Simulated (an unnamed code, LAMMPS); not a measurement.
# Local environments in liquid Li2CO3, made at 1100 K (114 atoms)

Density of this cell: 1.79 g/cm³. The cell holds 114 atoms: 19 C, 57 O and 38 Li. Cell: a = 10.916 Å, b = 10.916 Å, c = 10.916 Å, α = 90.0°, β = 90.0°, γ = 90.0°. The starting structure: 38 Li+, 19 CO3 2- placed at random, at 1.79 g/cm³; overlaps pushed apart, then 10 ps at 1500 K with harmonic planar carbonate ions with charges +1 on C and -1 on O; Joung-Cheatham ions (J. Phys. Chem. B 112, 9020 (2008)); charges of ions scaled by 0.8. Snapshot after 20 ps at 1100 K and fixed volume.

Method: Kohn-Sham DFT, r2SCAN, PAW (set soft_2), plane waves (unnamed code; cutoff 500 eV, Γ point, fermi-dirac smearing of 0.025 eV), at the last frame of 100 fs of DFT dynamics near 1431 K.

The whole cell was solved; only parts of it are printed.

A closer look about Li84, which has 5 bonded neighbours where the commonest count for Li is 4: 26 atoms, nearest first, numbered in the order of the input, with positions taken from that point.

| atom | x | y | z | distance (Å) | bonds | Löwdin charge (e) | Fx | Fy | Fz (eV/Å) |
| --- | --- | --- | --- | --- | --- | --- | --- | --- | --- |
| Li84 | 0.00 | 0.00 | 0.00 | 0.00 | 5 | 0.77 | -0.71 | 0.27 | 0.14 |
| O46 | 0.33 | -1.90 | 0.20 | 1.94 | 3 | -0.75 | 3.32 | 0.72 | -0.67 |
| O66 | -1.93 | -0.66 | -0.53 | 2.11 | 5 | -0.70 | -0.80 | -0.16 | -0.73 |
| O43 | 1.75 | 1.25 | -0.16 | 2.16 | 3 | -0.56 | 0.03 | -3.56 | 2.73 |
| O67 | -0.83 | 0.66 | -1.88 | 2.16 | 4 | -0.68 | -0.02 | 0.23 | -1.41 |
| O31 | -1.36 | 1.71 | 0.49 | 2.23 | 3 | -0.58 | 1.81 | -0.96 | 2.80 |
| C65 | -1.88 | -0.06 | -1.72 | 2.54 | 3 | 0.71 | 1.32 | -2.24 | 2.39 |
| O48 | 1.69 | -1.04 | 1.74 | 2.64 | 3 | -0.60 | 2.85 | -1.42 | -1.25 |
| C45 | 1.32 | -2.12 | 1.11 | 2.73 | 3 | 0.63 | -7.88 | 1.86 | 0.65 |
| C41 | 1.56 | 2.33 | -0.64 | 2.88 | 3 | 0.74 | 2.56 | 3.58 | -2.56 |
| Li98 | -1.05 | -2.85 | -0.19 | 3.05 | 3 | 0.81 | -0.01 | 0.01 | -0.82 |
| Li94 | 3.10 | -0.46 | -0.38 | 3.16 | 2 | 0.82 | -0.29 | 0.77 | 0.40 |
| Li107 | 0.78 | 1.06 | -2.90 | 3.18 | 3 | 0.83 | -0.88 | 0.08 | 0.08 |
| C29 | -1.19 | 2.94 | 0.35 | 3.19 | 3 | 0.70 | -3.70 | -0.75 | -0.63 |
| O44 | 1.43 | 2.42 | -1.91 | 3.40 | 4 | -0.71 | -0.60 | 1.04 | -0.90 |
| Li112 | 0.87 | 3.03 | 1.72 | 3.59 | 4 | 0.78 | 0.99 | -0.47 | 0.15 |
| O15 | -1.43 | -0.90 | 3.17 | 3.59 | 3 | -0.70 | -0.76 | -1.10 | 0.90 |
| Li97 | -2.89 | -2.00 | 0.80 | 3.61 | 4 | 0.79 | 1.28 | 2.50 | 1.44 |
| Li102 | -3.49 | 1.14 | -0.05 | 3.67 | 4 | 0.80 | 0.65 | -0.35 | 0.45 |
| O68 | -2.77 | -0.30 | -2.57 | 3.79 | 3 | -0.64 | -0.42 | 0.44 | -1.45 |
| O47 | 1.20 | -3.25 | 1.63 | 3.83 | 3 | -0.59 | 2.36 | -1.57 | 1.00 |
| O30 | -1.76 | 3.35 | -0.71 | 3.85 | 3 | -0.65 | 0.73 | 3.13 | -1.68 |
| O42 | 1.79 | 3.51 | -0.02 | 3.94 | 4 | -0.76 | -1.51 | -1.14 | 0.73 |
| Li91 | -1.68 | 2.60 | -2.52 | 3.99 | 4 | 0.78 | 0.72 | -0.10 | 2.34 |
| O60 | 1.39 | 0.86 | 3.73 | 4.08 | 4 | -0.67 | 1.23 | 2.59 | 1.40 |
| O32 | -0.82 | 3.78 | 1.31 | 4.08 | 4 | -0.76 | 1.24 | 0.10 | -0.30 |

The column of bonds counts only the pairs O-Li within 2.58 Å, O-C within 1.73 Å; other neighbours, such as metal atoms beside each other in a compound, aren't counted, and periodic images can show an atom twice.

A closer look about C25, which bears the longest force: 34 atoms, nearest first, numbered in the order of the input, with positions taken from that point.

| atom | x | y | z | distance (Å) | bonds | Löwdin charge (e) | Fx | Fy | Fz (eV/Å) |
| --- | --- | --- | --- | --- | --- | --- | --- | --- | --- |
| C25 | 0.00 | 0.00 | 0.00 | 0.00 | 3 | 0.67 | 0.16 | -6.66 | -5.21 |
| O28 | 0.31 | -0.41 | 1.13 | 1.24 | 4 | -0.61 | 1.64 | 2.33 | 4.46 |
| O27 | -1.17 | -0.46 | -0.35 | 1.31 | 4 | -0.70 | -0.51 | 3.74 | -0.51 |
| O26 | 0.95 | 0.01 | -0.96 | 1.35 | 5 | -0.67 | -1.52 | 2.49 | 1.65 |
| Li81 | 1.92 | 0.47 | 0.78 | 2.12 | 3 | 0.80 | 1.50 | 0.28 | -0.33 |
| Li103 | -0.93 | 2.52 | 0.77 | 2.80 | 4 | 0.79 | 0.67 | 1.12 | -0.12 |
| Li77 | -0.26 | -1.93 | 2.02 | 2.80 | 4 | 0.78 | 0.29 | -1.30 | 0.08 |
| Li90 | -0.06 | -1.34 | -2.49 | 2.83 | 5 | 0.80 | 0.71 | 0.38 | -0.09 |
| Li80 | -2.11 | -1.66 | -0.94 | 2.85 | 4 | 0.79 | -1.01 | -1.10 | 1.84 |
| Li89 | -2.75 | -0.07 | 0.93 | 2.91 | 5 | 0.78 | -0.67 | -0.48 | -0.06 |
| Li97 | 2.31 | -1.32 | -1.44 | 3.03 | 4 | 0.79 | 1.28 | 2.50 | 1.44 |
| Li105 | -1.08 | 0.67 | 2.81 | 3.08 | 4 | 0.80 | 1.80 | -1.13 | 1.89 |
| O59 | -2.18 | 1.46 | 1.95 | 3.27 | 4 | -0.72 | 1.87 | -0.22 | 1.81 |
| Li102 | 1.71 | 1.82 | -2.29 | 3.39 | 4 | 0.80 | 0.65 | -0.35 | 0.45 |
| O55 | 1.00 | 3.22 | 0.46 | 3.40 | 3 | -0.68 | 1.30 | -3.10 | -1.91 |
| O12 | 1.36 | -2.43 | -2.09 | 3.48 | 3 | -0.70 | -2.31 | -1.22 | -1.54 |
| O3 | -1.68 | -2.13 | -2.42 | 3.64 | 4 | -0.70 | 1.70 | 6.99 | -0.25 |
| Li94 | -2.61 | 0.22 | -2.61 | 3.70 | 2 | 0.82 | -0.29 | 0.77 | 0.40 |
| O24 | -1.24 | -3.45 | 0.62 | 3.72 | 5 | -0.65 | -0.29 | 0.50 | -0.38 |
| O63 | 0.30 | 2.94 | -2.37 | 3.79 | 3 | -0.72 | 1.29 | 1.10 | 0.31 |
| O15 | 3.77 | -0.22 | 0.93 | 3.89 | 3 | -0.70 | -0.76 | -1.10 | 0.90 |
| O58 | -2.79 | 2.79 | 0.39 | 3.96 | 3 | -0.59 | -0.88 | 2.07 | 0.87 |
| O16 | 3.01 | -2.35 | 1.14 | 3.98 | 2 | -0.59 | 0.05 | 0.16 | -0.28 |
| C57 | -3.11 | 2.09 | 1.42 | 4.00 | 3 | 0.65 | -3.34 | -2.50 | -4.65 |
| O48 | -4.03 | -0.36 | -0.50 | 4.07 | 3 | -0.60 | 2.85 | -1.42 | -1.25 |
| O70 | -1.09 | -1.22 | 3.75 | 4.09 | 4 | -0.66 | -4.13 | -0.74 | -2.02 |
| O71 | -3.03 | -1.75 | 2.29 | 4.18 | 4 | -0.68 | 2.64 | 2.52 | 1.16 |
| C13 | 3.66 | -1.37 | 1.60 | 4.22 | 3 | 0.70 | 1.27 | 0.94 | 1.32 |
| O66 | 3.27 | 0.02 | -2.77 | 4.29 | 5 | -0.70 | -0.80 | -0.16 | -0.73 |
| C21 | -0.50 | -4.34 | 0.05 | 4.37 | 3 | 0.70 | 2.16 | -1.64 | 0.33 |
| C53 | 1.26 | 3.93 | 1.49 | 4.39 | 3 | 0.74 | -0.82 | 1.84 | -2.40 |
| Li99 | -3.31 | -2.88 | 0.81 | 4.47 | 4 | 0.76 | 0.04 | -1.04 | 0.39 |
| C69 | -2.28 | -1.81 | 3.42 | 4.48 | 3 | 0.66 | 0.00 | -2.11 | -1.15 |
| O22 | 0.77 | -4.49 | 0.28 | 4.56 | 3 | -0.61 | -1.34 | 1.02 | -0.70 |

The column of bonds counts only the pairs O-Li within 2.58 Å, O-C within 1.73 Å; other neighbours, such as metal atoms beside each other in a compound, aren't counted, and periodic images can show an atom twice.

The surroundings of O36, whose charge lies farthest from its element's mean, nearest first, numbered as they follow in the input and with coordinates relative to it.

| atom | x | y | z | distance (Å) | bonds | Löwdin charge (e) | Fx | Fy | Fz (eV/Å) |
| --- | --- | --- | --- | --- | --- | --- | --- | --- | --- |
| O36 | 0.00 | 0.00 | 0.00 | 0.00 | 4 | -0.81 | -2.48 | 1.21 | 0.08 |
| C33 | -1.16 | 0.81 | -0.14 | 1.42 | 3 | 0.69 | 0.40 | -2.34 | 1.78 |
| Li86 | 1.62 | 0.41 | -0.86 | 1.88 | 4 | 0.81 | 0.36 | 0.07 | 0.43 |
| Li114 | -0.39 | -1.82 | -0.39 | 1.90 | 4 | 0.77 | 0.60 | -0.09 | -0.40 |
| Li83 | -0.15 | -0.60 | 1.81 | 1.91 | 2 | 0.80 | 0.14 | 0.34 | -0.21 |
| O34 | -1.05 | 1.87 | -0.76 | 2.28 | 3 | -0.61 | 1.15 | 1.05 | -0.80 |
| O35 | -2.27 | 0.44 | 0.40 | 2.34 | 3 | -0.60 | 2.16 | -0.25 | -0.17 |
| O51 | 0.95 | -2.03 | -1.84 | 2.90 | 4 | -0.71 | -1.15 | -1.36 | 1.29 |
| O44 | 0.28 | -3.05 | 0.90 | 3.20 | 4 | -0.71 | -0.60 | 1.04 | -0.90 |
| Li100 | -0.05 | 2.08 | -2.43 | 3.20 | 5 | 0.79 | -0.47 | 0.06 | -0.44 |
| O72 | 1.81 | 2.03 | -1.71 | 3.21 | 4 | -0.65 | 0.81 | 1.01 | 1.57 |
| O4 | 1.78 | 0.91 | 2.65 | 3.32 | 2 | -0.58 | -2.81 | -2.84 | -0.81 |
| C49 | 2.11 | -1.56 | -2.04 | 3.33 | 3 | 0.69 | 0.00 | 0.64 | -0.71 |
| O42 | 0.64 | -1.97 | 2.79 | 3.47 | 4 | -0.76 | -1.51 | -1.14 | 0.73 |
| O50 | 2.99 | -1.54 | -1.14 | 3.55 | 4 | -0.68 | 1.49 | 1.45 | 0.85 |
| O2 | 3.22 | 1.30 | 0.94 | 3.60 | 4 | -0.72 | -1.94 | 0.58 | -0.11 |
| C1 | 2.50 | 1.66 | 2.01 | 3.61 | 3 | 0.72 | 2.15 | -5.40 | -1.83 |
| Li111 | -2.54 | 1.93 | -1.69 | 3.62 | 5 | 0.77 | 0.02 | 1.12 | -0.18 |
| O40 | -1.47 | -3.08 | -1.25 | 3.64 | 5 | -0.72 | 0.16 | 1.22 | 1.18 |
| Li93 | 2.57 | -2.63 | 0.01 | 3.68 | 6 | 0.77 | -0.55 | -1.57 | 1.45 |
| Li82 | 2.23 | -0.94 | 2.80 | 3.70 | 4 | 0.77 | 0.33 | -0.19 | 0.72 |
| O75 | -1.01 | 0.52 | -3.61 | 3.79 | 3 | -0.62 | -3.24 | 3.11 | 4.05 |

The column of bonds counts only the pairs O-Li within 2.58 Å, O-C within 1.73 Å; other neighbours, such as metal atoms beside each other in a compound, aren't counted, and periodic images can show an atom twice.

Local excerpt of 38 atoms (numbers count through the whole input) about Li101, picked at random; x, y, z are measured from there.

| atom | x | y | z | distance (Å) | bonds | Löwdin charge (e) | Fx | Fy | Fz (eV/Å) |
| --- | --- | --- | --- | --- | --- | --- | --- | --- | --- |
| Li101 | 0.00 | 0.00 | 0.00 | 0.00 | 4 | 0.79 | -0.78 | 0.39 | 0.23 |
| O75 | 1.40 | 1.28 | -0.62 | 2.00 | 3 | -0.62 | -3.24 | 3.11 | 4.05 |
| O74 | 1.50 | -0.78 | -1.10 | 2.02 | 5 | -0.74 | 0.80 | -2.16 | -0.52 |
| O20 | -1.27 | 1.36 | 0.94 | 2.08 | 4 | -0.64 | 3.60 | -1.73 | -1.11 |
| O56 | -1.50 | -0.96 | -1.22 | 2.16 | 4 | -0.69 | -0.45 | 0.31 | 1.19 |
| C73 | 2.07 | 0.38 | -1.10 | 2.38 | 3 | 0.71 | -1.11 | 0.87 | -1.40 |
| Li95 | -0.04 | -1.34 | -2.08 | 2.48 | 3 | 0.79 | -0.11 | -0.79 | -0.12 |
| Li108 | -1.88 | 1.56 | -1.24 | 2.73 | 5 | 0.77 | -0.16 | -0.18 | -0.90 |
| C37 | -0.24 | -2.50 | 1.23 | 2.79 | 3 | 0.69 | 0.66 | -1.34 | -1.53 |
| Li111 | -0.13 | 2.69 | 1.30 | 2.99 | 5 | 0.77 | 0.02 | 1.12 | -0.18 |
| O38 | -0.28 | -3.03 | 0.11 | 3.05 | 3 | -0.59 | -0.11 | -1.93 | -2.21 |
| O40 | 0.94 | -2.32 | 1.74 | 3.05 | 5 | -0.72 | 0.16 | 1.22 | 1.18 |
| Li110 | 2.39 | -2.08 | -0.07 | 3.17 | 4 | 0.79 | -0.91 | -0.34 | -0.03 |
| O39 | -1.31 | -2.25 | 1.85 | 3.20 | 4 | -0.69 | -0.82 | 0.60 | 0.35 |
| C17 | -2.11 | 2.27 | 0.92 | 3.24 | 3 | 0.68 | -4.97 | -3.49 | 0.31 |
| C53 | -2.67 | -1.46 | -1.39 | 3.35 | 3 | 0.74 | -0.82 | 1.84 | -2.40 |
| Li114 | 2.02 | -1.06 | 2.60 | 3.46 | 4 | 0.77 | 0.60 | -0.09 | -0.40 |
| C33 | 1.26 | 1.57 | 2.85 | 3.49 | 3 | 0.69 | 0.40 | -2.34 | 1.78 |
| O76 | 3.02 | 0.80 | -1.78 | 3.59 | 4 | -0.63 | 2.99 | -1.68 | -2.80 |
| O35 | 0.15 | 1.20 | 3.39 | 3.60 | 3 | -0.60 | 2.16 | -0.25 | -0.17 |
| O18 | -3.09 | 1.98 | 0.02 | 3.67 | 4 | -0.76 | -0.23 | 2.82 | 0.88 |
| Li88 | 1.11 | 1.06 | -3.36 | 3.70 | 3 | 0.83 | -0.10 | 0.46 | -0.05 |
| O34 | 1.36 | 2.63 | 2.23 | 3.71 | 3 | -0.61 | 1.15 | 1.05 | -0.80 |
| Li100 | 2.37 | 2.84 | 0.56 | 3.74 | 5 | 0.79 | -0.47 | 0.06 | -0.44 |
| O16 | -0.93 | 3.17 | -1.74 | 3.74 | 2 | -0.59 | 0.05 | 0.16 | -0.28 |
| O51 | 3.36 | -1.27 | 1.15 | 3.78 | 4 | -0.71 | -1.15 | -1.36 | 1.29 |
| O36 | 2.41 | 0.76 | 2.99 | 3.92 | 4 | -0.81 | -2.48 | 1.21 | 0.08 |
| Li91 | -0.42 | -2.12 | 3.28 | 3.93 | 4 | 0.78 | 0.72 | -0.10 | 2.34 |
| O32 | 0.45 | -0.94 | -3.81 | 3.95 | 4 | -0.76 | 1.24 | 0.10 | -0.30 |
| O54 | -3.76 | -1.07 | -0.90 | 4.01 | 3 | -0.65 | -0.12 | 0.20 | 3.33 |
| Li109 | -4.09 | 0.38 | 0.08 | 4.11 | 4 | 0.79 | -0.52 | 0.23 | 0.11 |
| O14 | 0.32 | 4.10 | -0.07 | 4.12 | 4 | -0.71 | -0.74 | 0.26 | -1.57 |
| O19 | -2.23 | 3.02 | 1.91 | 4.21 | 3 | -0.60 | 0.06 | 2.57 | -0.30 |
| O22 | -3.17 | 1.03 | -2.60 | 4.23 | 3 | -0.61 | -1.34 | 1.02 | -0.70 |
| Li113 | -3.14 | -2.26 | 1.98 | 4.34 | 3 | 0.80 | -0.12 | -0.22 | -1.27 |
| C13 | -0.28 | 4.15 | -1.28 | 4.36 | 3 | 0.70 | 1.27 | 0.94 | 1.32 |
| Li112 | 2.13 | -1.69 | -3.40 | 4.36 | 4 | 0.78 | 0.99 | -0.47 | 0.15 |
| O55 | -2.94 | -2.18 | -2.42 | 4.38 | 3 | -0.68 | 1.30 | -3.10 | -1.91 |

The column of bonds counts only the pairs O-Li within 2.58 Å, O-C within 1.73 Å; other neighbours, such as metal atoms beside each other in a compound, aren't counted, and periodic images can show an atom twice.

Neighbours are counted within 2.58 Å (O-Li), 1.73 Å (O-C), the cutoffs taken from the dynamics.

Length of the force by element and coordination:

| element | coordination | atoms | mean length of the force (eV/Å) | spread | least | most |
| --- | --- | --- | --- | --- | --- | --- |
| C | all | 19 | 4.06 | 2.25 | 0.958 | 8.45 |
| Li | all | 38 | 1.14 | 0.688 | 0.371 | 3.16 |
| Li | 2 | 2 | 0.669 | 0.252 | 0.417 | 0.920 |
| Li | 3 | 6 | 0.976 | 0.355 | 0.476 | 1.56 |
| Li | 4 | 23 | 1.25 | 0.793 | 0.371 | 3.16 |
| Li | 5 | 6 | 0.852 | 0.150 | 0.647 | 1.13 |
| Li | 6 | 1 | 2.21 | 0 | 2.21 | 2.21 |
| O | all | 57 | 2.77 | 1.47 | 0.114 | 7.19 |
| O | 2 | 3 | 2.83 | 1.77 | 0.328 | 4.08 |
| O | 3 | 21 | 2.84 | 1.21 | 0.114 | 6.04 |
| O | 4 | 27 | 2.90 | 1.65 | 1.07 | 7.19 |
| O | 5 | 6 | 1.91 | 0.872 | 0.691 | 3.35 |

Löwdin charges by element and coordination (they lack the spilled electrons, 0.046 e an atom on average):

| element | coordination | atoms | mean charge (e) | spread | least | most |
| --- | --- | --- | --- | --- | --- | --- |
| C | all | 19 | 0.698 | 0.0289 | 0.634 | 0.740 |
| Li | all | 38 | 0.789 | 0.0169 | 0.763 | 0.827 |
| Li | 2 | 2 | 0.812 | 0.0116 | 0.801 | 0.824 |
| Li | 3 | 6 | 0.808 | 0.0151 | 0.785 | 0.827 |
| Li | 4 | 23 | 0.786 | 0.0133 | 0.763 | 0.810 |
| Li | 5 | 6 | 0.778 | 0.01 | 0.765 | 0.795 |
| Li | 6 | 1 | 0.770 | 0 | 0.770 | 0.770 |
| O | all | 57 | -0.667 | 0.0576 | -0.806 | -0.557 |
| O | 2 | 3 | -0.576 | 0.0137 | -0.591 | -0.557 |
| O | 3 | 21 | -0.634 | 0.0488 | -0.747 | -0.564 |
| O | 4 | 27 | -0.695 | 0.0443 | -0.806 | -0.613 |
| O | 5 | 6 | -0.704 | 0.0371 | -0.752 | -0.651 |

The network of bonds at the start is that of the classical potential that made the cell, and needn't be the one that DFT or experiment would give. Only the Γ point is sampled, in a cell whose shortest periodic width is 11 Å. The Löwdin charges lack the electrons that the projection spills, 0.046 e an atom on average.

Cost of the run (unnamed code, SCF and DOS, r2SCAN, Li2CO3, 114 atoms, k-mesh 1×1×1, cutoff 500 eV): 57 s of wall time on 4 threads of Arm Neoverse V1, shared host.

[Hosts, paths, dates, database ids (printed as entryN), source tags and the programs' standing remarks are cut or masked in the printed files.]
